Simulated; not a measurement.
# Ru (P6_3/mmc, 2 atoms in the cell): cost and accuracy of phonon frequencies, part 2 of 3

Which level is worth its cost for the vibrations of Ru (P6_3/mmc, 2 atoms in the cell)?

DFT PBEsol, scalar-relativistic, plane waves, PAW; PAW set soft_1 (the session's first sound run).

So far. Step 3 (Relaxing to small forces for the phonons): The forces vanish by symmetry and the pressure is 0.000 GPa, within the tolerances set. The cell now holds 13.32 Å³/atom.

## (4) Phonons at this level, cutoff 420 eV, level PBEsol, PAW; PAW set soft 1

Phonons at the base level, against which the other rungs are read.

input.yaml reads:

```yaml
crystal:
  lattice:
    - [2.6904991965, 0.0, 0.0]
    - [-1.3452495983, 2.3300406531, 0.0]
    - [0.0, 0.0, 4.2492957281]
  atoms:
    - { symbol: Ru, position: [0.3333333333, 0.6666666667, 0.25] }
    - { symbol: Ru, position: [0.6666666667, 0.3333333333, 0.75] }
kpoints:
  mp_grid: { grid: [18, 18, 12] }
hamiltonian:
  xc: pbesol
  pseudopotentials: { kind: paw, paw: { folder: soft_1 }, xc_functional: pbe }
scf:
  occupations: { method: methfessel_paxton, width: 0.2 }
output:
  eigenvalues: true
phonons:
  method: dfpt
```

Run with:

```bash
> dft run input.yaml --threads 8 --pin off --max-ram 16384MiB --backend cpu --events-out ev --progress --plain --runs-dir out
```

Numbers of over 12 decimals in the logs are rounded to 6 here.

Log:

```text
zone centre: on kpoints.mp_grid the ground state, and the responses unless they are solved on pairs of k-points, stand on 637 of the mesh's 3888 k-points, reduced under 4 symmetry operations, with k and −k counted as one. Each operation leaves every solved displacement unchanged or reverses it
[...]
Crystal: 2 atoms, lattice volume = 26.639 Å³
Basis set: ecut = 420 eV, 537 PW (Γ), exchange–correlation on 36×36×60 points (8 copies of the dense FFT grid, shifted against one another)
Bands: 20, of which v1, the nominal top of the filled ones, is band 16 counted from 1 (15 counted from 0)
Symmetry: 24 space group operations
k-points: 637 of 3888 (irreducible under 4 space group operations, time reversal used)
[...]
SCF iter   1: F=—  HF=-11634.559249 eV  |F-HF|=—  |Δ(HF+E_count)|=         —  Δρ=1.31e-1  dr2=4.36e0  ethr=3.10e-3  ⟨swp⟩=5.0  Hψ=111149  notcnv=0  defer=73
automatic band count: the SCF goes on with 24 bands, as 20 were too few: they end inside the smearing window of the response
[...]
SCF iter   2: F=—  HF=-11633.556715 eV  |F-HF|=—  |Δ(HF+E_count)|=    1.00e0  S|Δr|=    0.00e0  Δρ=7.46e-2  dr2=1.40e0  ethr=3.10e-3  ⟨swp⟩=2.8  Hψ=30034  notcnv=0  defer=1768
[...]
SCF iter   8: F=-11633.095649 eV  HF=-11633.095649 eV  |F-HF|=3.64e-12  |Δ(HF+E_count)|=  7.28e-12  S|Δr|=    0.00e0  Δρ=1.20e-7  dr2=2.72e-12  ethr=1.00e-12  ⟨swp⟩=9.0  Hψ=88962  notcnv=0
SCF 1 converged in 8 iterations: F = -11633.095649 eV  dr2 = 2.72e-12
[...]
DFPT response loops at Γ: preconditioner auto → Kerker (q_TF=auto, 2.813 Å⁻¹) (partly filled bands, converged f_vac=0.000); β = 1.00, the filter's whole step (`scf.mixing.beta` (0.50) is not read by the response loops under this deck's `scf.mixing.preconditioner`; to damp them name `kerker` or `kerker_dos`, under which they read `scf.mixing.beta`, and type it under 1.00, their step now; both keys bind the ground state too); Broyden in place of MSR1
SCF converged after 8 iterations
[...]
Free energy (F): -11633.095649 eV
[...]
Internal energy: -11633.096130 eV  (E = F + TS)
E sigma→0 (E₀):  -11633.095769 eV
Entropy (-TS):   0.000481 eV (0.241 meV/atom)
Fermi energy:    23.734908 eV
[...]
--- Band table (eV; the first three rows and the last of 637) ---
  k-point 0: bands = [... 12 lower, 21.2474, 21.7567, 21.7567, 22.2832, 22.2832, 24.9603, 24.9603, 25.0043, ... 4 higher]
  k-point 1: bands = [... 12 lower, 21.2063, 21.7073, 21.7073, 22.4001, 22.4001, 24.7345, 24.9671, 24.9671, ... 4 higher]
  k-point 2: bands = [... 12 lower, 21.0923, 21.5736, 21.5736, 22.6944, 22.6944, 24.0399, 24.9711, 24.9711, ... 4 higher]
  k-point 636: bands = [... 12 lower, 21.0061, 21.0061, 22.3499, 22.3499, 25.4387, 25.4387, 28.8852, 28.8852, ... 4 higher]
--- Phonons (Γ-DFPT): 2 representative perturbations + reference, on 637 of 3888 k-points (Σ response iterations 6) ---
  k mesh reduced under 4 symmetry operations, with k and −k counted as one. Each operation leaves every solved displacement unchanged or reverses it
  ASR residual: 9.900e-5 → 0.000e0 eV/Å²; symmetrization residual: 9.089e-10 eV/Å²
  ASR residual per site (eV/Å²): 9.90e-5 9.90e-5
  Γ frequencies (cm⁻¹): 0.00 0.00 0.00 207.52 207.52 271.22
  non-analytic LO–TO correction: not included (Born effective charges unavailable; polar crystals: no LO–TO splitting at Γ)
```

Run time: 25 s. Hardware: 8 threads of Arm Neoverse N1, shared host; peak memory 1.2 GiB; 2.8 min of CPU time.

The column dr2 measures how far the density is from self-consistency, as an energy; F and HF (Harris–Foulkes) agree once it is small.

This step gave:

```yaml
sum_rule_residual_before_enforcement: 9.90e-5 eV/Å²
point_group: 6/mmm
highest_optical_mode_at_the_zone_centre_no_lo_to_term: 271.2 cm⁻¹
lowest_optical_zone_centre_mode: 207.5 cm⁻¹
```

Patterns of degenerate modes are one choice out of their space. Modes at Γ:

| mode | frequency (cm⁻¹) | symmetry |
| --- | --- | --- |
| 1 | 0.0 | acoustic |
| 2 | 0.0 | acoustic |
| 3 | 0.0 | acoustic |
| 4 | 207.5 | E2g |
| 5 | 207.5 | E2g |
| 6 | 271.2 | B1g |

Displacements in mode 5 (207.5 cm⁻¹), the largest set to 1:
```
Ru1  1.00  0.00  0.00
Ru2 -1.00  0.00  0.00
```

Displacements in mode 6 (271.2 cm⁻¹), the largest set to 1:
```
Ru1  0.00  0.00  1.00
Ru2  0.00  0.00 -1.00
```

Acoustic zeros apart, the lowest mode solved is real, 208 cm⁻¹.

## (5) Relaxation at the next level, cutoff 420 eV, level LDA, PAW; PAW set soft 1

LDA is the simplest rung. It overbinds, so a smaller cell is to be expected. The cell is relaxed at this level first, starting from the base cell; the level goes from PBEsol, PAW; PAW set soft_1 to LDA, PAW; PAW set soft_1.

This step: DFT LDA, scalar-relativistic, plane waves, PAW; PAW set soft_1.

input.yaml, the sections that differ from step 4:

```yaml
hamiltonian:
  xc: lda
  pseudopotentials: { kind: paw, paw: { folder: soft_1 }, xc_functional: pbe }
output:
  forces: true
  stress: true
  eigenvalues: true
relax:
  adjacent_minimum: "off"
  f_tol: 0.001
  max_steps: 60
  cell: { stress_tol: 0.01 }
# crystal, kpoints, scf: as in step 4
# phonons: removed
```

Log:

```text
[...]
Crystal: 2 atoms, lattice volume = 26.639 Å³
Basis set: ecut = 420 eV, 537 PW (Γ)
Bands: 20, of which v1, the nominal top of the filled ones, is band 16 counted from 1 (15 counted from 0)
Symmetry: 24 space group operations
[...]
k-points: 259 of 3888
[...]
k-point 258: bands = [... 12 lower, 21.2380, 21.2380, 22.8198, 22.8198, 25.3839, 25.3839, 32.8278, 32.8278]
--- Relaxed structure (5 steps of the walk, 4 accepted, 2 SCFs on fresh bases) ---
[...]
cell:  # Å, volume = 26.1739 Å³
    - [2.674918, 2.8700314660119192e-11, 0]
    - [-1.337459, 2.316547, 0]
    - [0, 0, 4.223933]
  atoms:
    - { symbol: Ru, position: [0.333333, 0.666667, 0.250000] }
    - { symbol: Ru, position: [0.666667, 0.333333, 0.750000] }
[key lines of the parts left out:]
SCF converged after 4 iterations
Free energy (F): -11516.664496 eV
Fermi energy:    24.087080 eV
P = ⅓ Tr σ = -0.0002 GPa (-0.002 kbar)
```

It took 10 s on 8 threads; peak memory 0.44 GiB.

The steps of the relaxation:

| step | energy less that of the first step (eV) | largest force component (eV/Å) | pressure (GPa) | volume (Å³) |
| --- | --- | --- | --- | --- |
| 1 | 0.0000 | 0.0000 | -6.21 | 26.64 |
| 2 | 0.0003 | 0.0000 | 7.34 | 25.68 |
| 3 | -0.0099 | 0.0000 | -0.23 | 26.19 |
| 4 | -0.0100 | 0.0000 | 0.01 | 26.18 |
| 5* | -0.0092 | 0.0000 | -0.03 | 26.18 |
| 6 | -0.0092 | 0.0000 | 0.00 | 26.17 |
| 7* | -0.0092 | 0.0000 | 0.00 | 26.17 |

Relaxation steps marked * repeat the geometry before them on a plane-wave basis chosen anew for their cell, so energy and pressure can jump there. Relaxation step 2 was tried and not accepted.

Forces are held to the 24 operations that the run works with; a distortion that breaks them can't arise in this run.

| conventional cell, symmetrised | before | after | change |
| --- | --- | --- | --- |
| a (Å) | 2.690 | 2.675 | -0.6 % |
| b (Å) | 2.690 | 2.675 | -0.6 % |
| c (Å) | 4.249 | 4.224 | -0.6 % |
| volume (Å³/atom) | 13.32 | 13.09 | -1.7 % |

The relaxed structure:

```cif
data_structure
_symmetry_space_group_name_H-M 'P 1'
_symmetry_Int_Tables_number 1
_cell_length_a 2.6749
_cell_length_b 2.6749
_cell_length_c 4.2239
_cell_angle_alpha 90.000
_cell_angle_beta 90.000
_cell_angle_gamma 120.000
_cell_volume 26.17
loop_
_atom_site_label
_atom_site_type_symbol
_atom_site_fract_x
_atom_site_fract_y
_atom_site_fract_z
_atom_site_occupancy
Ru1 Ru 0.33333 0.66667 0.25000 1
Ru2 Ru 0.66667 0.33333 0.75000 1
```

This step gave:

```
pressure        : -1.53e-4 GPa
volume per atom : 13.09 Å³
```

The volume is 13.09 Å³/atom, -1.7 % against the base level.

## (6) Phonons at this level, cutoff 420 eV, level LDA, PAW; PAW set soft 1

Phonons at this level's own cell.

input.yaml, the sections that differ from step 5:

```yaml
crystal:
  lattice:
    - [2.6749184775, 0.0, 0.0]
    - [-1.3374592388, 2.3165473545, 0.0]
    - [0.0, 0.0, 4.2239331988]
  atoms:
    - { symbol: Ru, position: [0.3333333333, 0.6666666667, 0.25] }
    - { symbol: Ru, position: [0.6666666667, 0.3333333333, 0.75] }
output:
  eigenvalues: true
phonons:
  method: dfpt
# kpoints, hamiltonian, scf: as in step 5
# relax: removed
```

Log:

```text
[...]
Crystal: 2 atoms, lattice volume = 26.174 Å³
Basis set: ecut = 420 eV, 537 PW (Γ), exchange–correlation on 36×36×60 points (8 copies of the dense FFT grid, shifted against one another)
Bands: 20, of which v1, the nominal top of the filled ones, is band 16 counted from 1 (15 counted from 0)
Symmetry: 24 space group operations
k-points: 637 of 3888 (irreducible under 4 space group operations, time reversal used)
[...]
k-point 2: bands = [... 12 lower, 21.3711, 21.8633, 21.8633, 23.0136, 23.0136, 24.4448, 25.3570, 25.3570, ... 4 higher]
  k-point 636: bands = [... 12 lower, 21.3097, 21.3097, 22.6595, 22.6595, 25.8405, 25.8405, 29.3595, 29.3595, ... 4 higher]
[...]
ASR residual: 7.937e-5 → 0.000e0 eV/Å²; symmetrization residual: 9.294e-10 eV/Å²
  ASR residual per site (eV/Å²): 7.94e-5 7.94e-5
  Γ frequencies (cm⁻¹): 0.00 0.00 0.00 211.57 211.57 277.71
[...]
[key lines of the parts left out:]
SCF converged after 8 iterations
Free energy (F): -11516.664497 eV
Fermi energy:    24.087080 eV
```

The job ended after 25 s (8 threads; peak memory 1.2 GiB).

The highest optical mode at the zone centre (no LO-TO term) is 277.7 cm⁻¹, +6.5 cm⁻¹ against the base run, at a volume -1.7 % from the base. Acoustic zeros apart, the lowest mode solved is real, 212 cm⁻¹.

## (7) Relaxation at the next level, cutoff 420 eV, level PBE, PAW; PAW set soft 1

PBE is the common GGA; it tends to give cells a little large. The cell is relaxed at this level first, starting from the base cell; the level goes from PBEsol, PAW; PAW set soft_1 to PBE, PAW; PAW set soft_1.

This step: DFT PBE, scalar-relativistic, plane waves, PAW; PAW set soft_1.

input.yaml reads:

```yaml
crystal:
  lattice:
    - [2.6904991965, 0.0, 0.0]
    - [-1.3452495983, 2.3300406531, 0.0]
    - [0.0, 0.0, 4.2492957281]
  atoms:
    - { symbol: Ru, position: [0.3333333333, 0.6666666667, 0.25] }
    - { symbol: Ru, position: [0.6666666667, 0.3333333333, 0.75] }
kpoints:
  mp_grid: { grid: [18, 18, 12] }
hamiltonian:
  xc: pbe
  pseudopotentials: { kind: paw, paw: { folder: soft_1 } }
scf:
  occupations: { method: methfessel_paxton, width: 0.2 }
output:
  forces: true
  stress: true
  eigenvalues: true
relax:
  adjacent_minimum: "off"
  f_tol: 0.001
  max_steps: 60
  cell: { stress_tol: 0.01 }
```

Log:

```text
[...]
Crystal: 2 atoms, lattice volume = 26.639 Å³
Basis set: ecut = 420 eV, 537 PW (Γ), exchange–correlation on 36×36×60 points (8 copies of the dense FFT grid, shifted against one another)
Bands: 20, of which v1, the nominal top of the filled ones, is band 16 counted from 1 (15 counted from 0)
Symmetry: 24 space group operations
[...]
k-points: 259 of 3888
[...]
k-point 258: bands = [... 12 lower, 20.2677, 20.2677, 21.7815, 21.7815, 24.1357, 24.1357, 31.2463, 31.2463]
--- Relaxed structure (6 steps of the walk, 6 accepted, 2 SCFs on fresh bases) ---
[...]
cell:  # Å, volume = 27.5242 Å³
    - [2.720605, 2.919050676895466e-11, 0]
    - [-1.360303, 2.356113, 0]
    - [0, 0, 4.293912]
  atoms:
    - { symbol: Ru, position: [0.333333, 0.666667, 0.250000] }
    - { symbol: Ru, position: [0.666667, 0.333333, 0.750000] }
[key lines of the parts left out:]
SCF converged after 5 iterations
Free energy (F): -11757.467660 eV
Fermi energy:    22.942070 eV
P = ⅓ Tr σ = 0.0007 GPa (0.007 kbar)
```

The job ended after 11 s (8 threads; peak memory 0.45 GiB).

Step by step:

```csv
step,energy less that of the first step (eV),largest force component (eV/Å),pressure (GPa),volume (Å³)
1,0.0000,0.0000,11.08,26.64
2,-0.0004,0.0000,-9.21,28.41
3,-0.0280,0.0000,-0.61,27.58
4,-0.0282,0.0000,0.04,27.52
5,-0.0282,0.0000,0.00,27.52
6*,-0.0296,0.0000,0.04,27.52
7,-0.0296,0.0000,0.00,27.52
8*,-0.0296,0.0000,0.00,27.52
```

Relaxation steps marked * repeat the geometry before them on a plane-wave basis chosen anew for their cell, so energy and pressure can jump there.

Forces are held to the 24 operations that the run works with; a distortion that breaks them can't arise in this run.

```csv
"conventional cell, symmetrised",before,after,change
a (Å),2.690,2.721,+1.1 %
b (Å),2.690,2.721,+1.1 %
c (Å),4.249,4.294,+1.0 %
volume (Å³/atom),13.32,13.76,+3.3 %
```

The relaxed structure:

```xyz
2
Lattice="2.7206 0.0000 0.0000 -1.3603 2.3561 0.0000 0.0000 0.0000 4.2939" Properties=species:S:1:pos:R:3 pbc="T T T"
Ru    0.0000    1.5707    1.0735
Ru    1.3603    0.7854    3.2204
```

The volume is 13.76 Å³/atom, +3.3 % against the base level.

## (8) Phonons at this level, cutoff 420 eV, level PBE, PAW; PAW set soft 1

Phonons at this level's own cell.

input.yaml, the sections that differ from step 7:

```yaml
crystal:
  lattice:
    - [2.7206051812, 0.0, 0.0]
    - [-1.3603025906, 2.3561132006, 0.0]
    - [0.0, 0.0, 4.2939122785]
  atoms:
    - { symbol: Ru, position: [0.3333333333, 0.6666666667, 0.25] }
    - { symbol: Ru, position: [0.6666666667, 0.3333333333, 0.75] }
output:
  eigenvalues: true
phonons:
  method: dfpt
# kpoints, hamiltonian, scf: as in step 7
# relax: removed
```

Log:

```text
[...]
Crystal: 2 atoms, lattice volume = 27.524 Å³
Basis set: ecut = 420 eV, 537 PW (Γ), exchange–correlation on 40×40×60 points (8 copies of the dense FFT grid, shifted against one another)
Bands: 20, of which v1, the nominal top of the filled ones, is band 16 counted from 1 (15 counted from 0)
Symmetry: 24 space group operations
k-points: 637 of 3888 (irreducible under 4 space group operations, time reversal used)
[...]
k-point 2: bands = [... 12 lower, 20.4414, 20.8906, 20.8906, 21.9464, 21.9464, 23.2858, 24.1050, 24.1050, ... 4 higher]
  k-point 636: bands = [... 12 lower, 20.3465, 20.3465, 21.6326, 21.6326, 24.5429, 24.5429, 27.9125, 27.9125, ... 4 higher]
[...]
ASR residual: 1.094e-4 → 0.000e0 eV/Å²; symmetrization residual: 2.292e-13 eV/Å²
  ASR residual per site (eV/Å²): 1.09e-4 1.09e-4
  Γ frequencies (cm⁻¹): 0.00 0.00 0.00 197.83 197.83 256.61
[...]
[key lines of the parts left out:]
SCF converged after 8 iterations
Free energy (F): -11757.467660 eV
Fermi energy:    22.942071 eV
```

It took 26 s on 8 threads; peak memory 1.3 GiB; 2.9 min of CPU time.

The highest optical mode at the zone centre (no LO-TO term) is 256.6 cm⁻¹, -14.6 cm⁻¹ against the base run, at a volume +3.3 % from the base. Acoustic zeros apart, the lowest mode solved is real, 198 cm⁻¹.

## (9) Relaxation at the next level, cutoff 420 eV, level PBE+D3(BJ), PAW; PAW set soft 1

PBE is the common GGA; it tends to give cells a little large. A dispersion correction is added, which pulls weakly bound parts together and so changes the cell and the soft modes. The cell is relaxed at this level first, starting from the base cell; the level goes from PBEsol, PAW; PAW set soft_1 to PBE+D3(BJ), PAW; PAW set soft_1. More than one thing changes, so a shift can't be laid on one alone.

This step: DFT PBE+D3(BJ), scalar-relativistic, plane waves, PAW; PAW set soft_1.

input.yaml reads:

```yaml
crystal:
  lattice:
    - [2.6904991965, 0.0, 0.0]
    - [-1.3452495983, 2.3300406531, 0.0]
    - [0.0, 0.0, 4.2492957281]
  atoms:
    - { symbol: Ru, position: [0.3333333333, 0.6666666667, 0.25] }
    - { symbol: Ru, position: [0.6666666667, 0.3333333333, 0.75] }
kpoints:
  mp_grid: { grid: [18, 18, 12] }
hamiltonian:
  xc: pbe
  dispersion: d3bj
  pseudopotentials: { kind: paw, paw: { folder: soft_1 } }
scf:
  occupations: { method: methfessel_paxton, width: 0.2 }
output:
  forces: true
  stress: true
  eigenvalues: true
relax:
  adjacent_minimum: "off"
  f_tol: 0.001
  max_steps: 60
  cell: { stress_tol: 0.01 }
```

Log:

```text
[...]
Crystal: 2 atoms, lattice volume = 26.639 Å³
Basis set: ecut = 420 eV, 537 PW (Γ), exchange–correlation on 36×36×60 points (8 copies of the dense FFT grid, shifted against one another)
Bands: 20, of which v1, the nominal top of the filled ones, is band 16 counted from 1 (15 counted from 0)
Symmetry: 24 space group operations
[...]
k-points: 259 of 3888
[...]
k-point 258: bands = [... 12 lower, 20.8660, 20.8660, 22.4108, 22.4108, 24.8598, 24.8598, 32.1416, 32.1416]
--- Relaxed structure (4 steps of the walk, 4 accepted, 1 SCFs on fresh bases) ---
[...]
cell:  # Å, volume = 26.8801 Å³
    - [2.698300, 2.8951185762511952e-11, 0]
    - [-1.349150, 2.336796, 0]
    - [0, 0, 4.263046]
  atoms:
    - { symbol: Ru, position: [0.333333, 0.666667, 0.25] }
    - { symbol: Ru, position: [0.666667, 0.333333, 0.75] }
[key lines of the parts left out:]
SCF converged after 5 iterations
Free energy (F): -11758.714031 eV
Fermi energy:    23.619669 eV
P = ⅓ Tr σ = 0.0091 GPa (0.091 kbar)
```

The job ended after 7.1 s (8 threads; peak memory 0.44 GiB).

Step by step:

```
step  energy less that of the first step (eV)  largest force component (eV/Å)  pressure (GPa)  volume (Å³)
   1                                   0.0000                          0.0000            3.10        26.64
   2                                   0.0007                          0.0000           -2.97        27.12
   3                                  -0.0019                          0.0000           -0.05        26.88
   4                                  -0.0019                          0.0000            0.00        26.88
  5*                                  -0.0023                          0.0000            0.01        26.88
```

Relaxation steps marked * repeat the geometry before them on a plane-wave basis chosen anew for their cell, so energy and pressure can jump there.

Forces are held to the 24 operations that the run works with; a distortion that breaks them can't arise in this run.

| conventional cell, symmetrised | before | after | change |
| --- | --- | --- | --- |
| a (Å) | 2.690 | 2.698 | +0.3 % |
| b (Å) | 2.690 | 2.698 | +0.3 % |
| c (Å) | 4.249 | 4.263 | +0.3 % |
| volume (Å³/atom) | 13.32 | 13.44 | +0.9 % |

The relaxed structure:

```
Ru
1.0
     2.69830    0.00000    0.00000
    -1.34915    2.33680    0.00000
     0.00000    0.00000    4.26305
Ru
2
Direct
  0.33333 0.66667 0.25000
  0.66667 0.33333 0.75000
```

The volume is 13.44 Å³/atom, +0.9 % against the base level.

## (10) Phonons at this level, cutoff 420 eV, level PBE+D3(BJ), PAW; PAW set soft 1

Phonons at this level's own cell.

input.yaml, the sections that differ from step 9:

```yaml
crystal:
  lattice:
    - [2.6983000789, 0.0, 0.0]
    - [-1.3491500395, 2.3367964154, 0.0]
    - [0.0, 0.0, 4.2630462149]
  atoms:
    - { symbol: Ru, position: [0.3333333333, 0.6666666667, 0.25] }
    - { symbol: Ru, position: [0.6666666667, 0.3333333333, 0.75] }
output:
  eigenvalues: true
phonons:
  method: dfpt
# kpoints, hamiltonian, scf: as in step 9
# relax: removed
```

Log:

```text
[...]
Crystal: 2 atoms, lattice volume = 26.880 Å³
Basis set: ecut = 420 eV, 537 PW (Γ), exchange–correlation on 40×40×60 points (8 copies of the dense FFT grid, shifted against one another)
Bands: 20, of which v1, the nominal top of the filled ones, is band 16 counted from 1 (15 counted from 0)
Symmetry: 24 space group operations
k-points: 637 of 3888 (irreducible under 4 space group operations, time reversal used)
[...]
ASR residual: 1.237e-4 → 0.000e0 eV/Å²; symmetrization residual: 8.981e-10 eV/Å²
  pairwise dispersion correction: d3bj (s6 = 1.0, s8 = 0.7875, a1 = 0.4289, a2_bohr = 4.4407), with the weights of each atom's references fixed at the reference crystal's, and the forces and stress that the weights' published response gives there kept as a pressure on the atom's counted neighbours (hamiltonian.dispersion)
  ASR residual per site (eV/Å²): 1.24e-4 1.24e-4
  Γ frequencies (cm⁻¹): 0.00 0.00 0.00 204.93 204.93 273.40
[...]
[key lines of the parts left out:]
SCF converged after 8 iterations
Free energy (F): -11758.714031 eV
Fermi energy:    23.619670 eV
```

Run time: 25 s. Hardware: 8 threads; peak memory 1.2 GiB; 2.8 min of CPU time.

The highest optical mode at the zone centre (no LO-TO term) is 273.4 cm⁻¹, +2.2 cm⁻¹ against the base run, at a volume +0.9 % from the base. Acoustic zeros apart, the lowest mode solved is real, 205 cm⁻¹.

(Part 2 of 3 ends here.)

[Logs are printed without paths, hosts, clocks, repeated set-up lines and the standing remarks that a program may print on its own settings, such as how far it seeks lower states.]

[Hosts, paths, dates, database ids (printed as entryN), source tags and the programs' standing remarks are cut or masked in the printed files.]
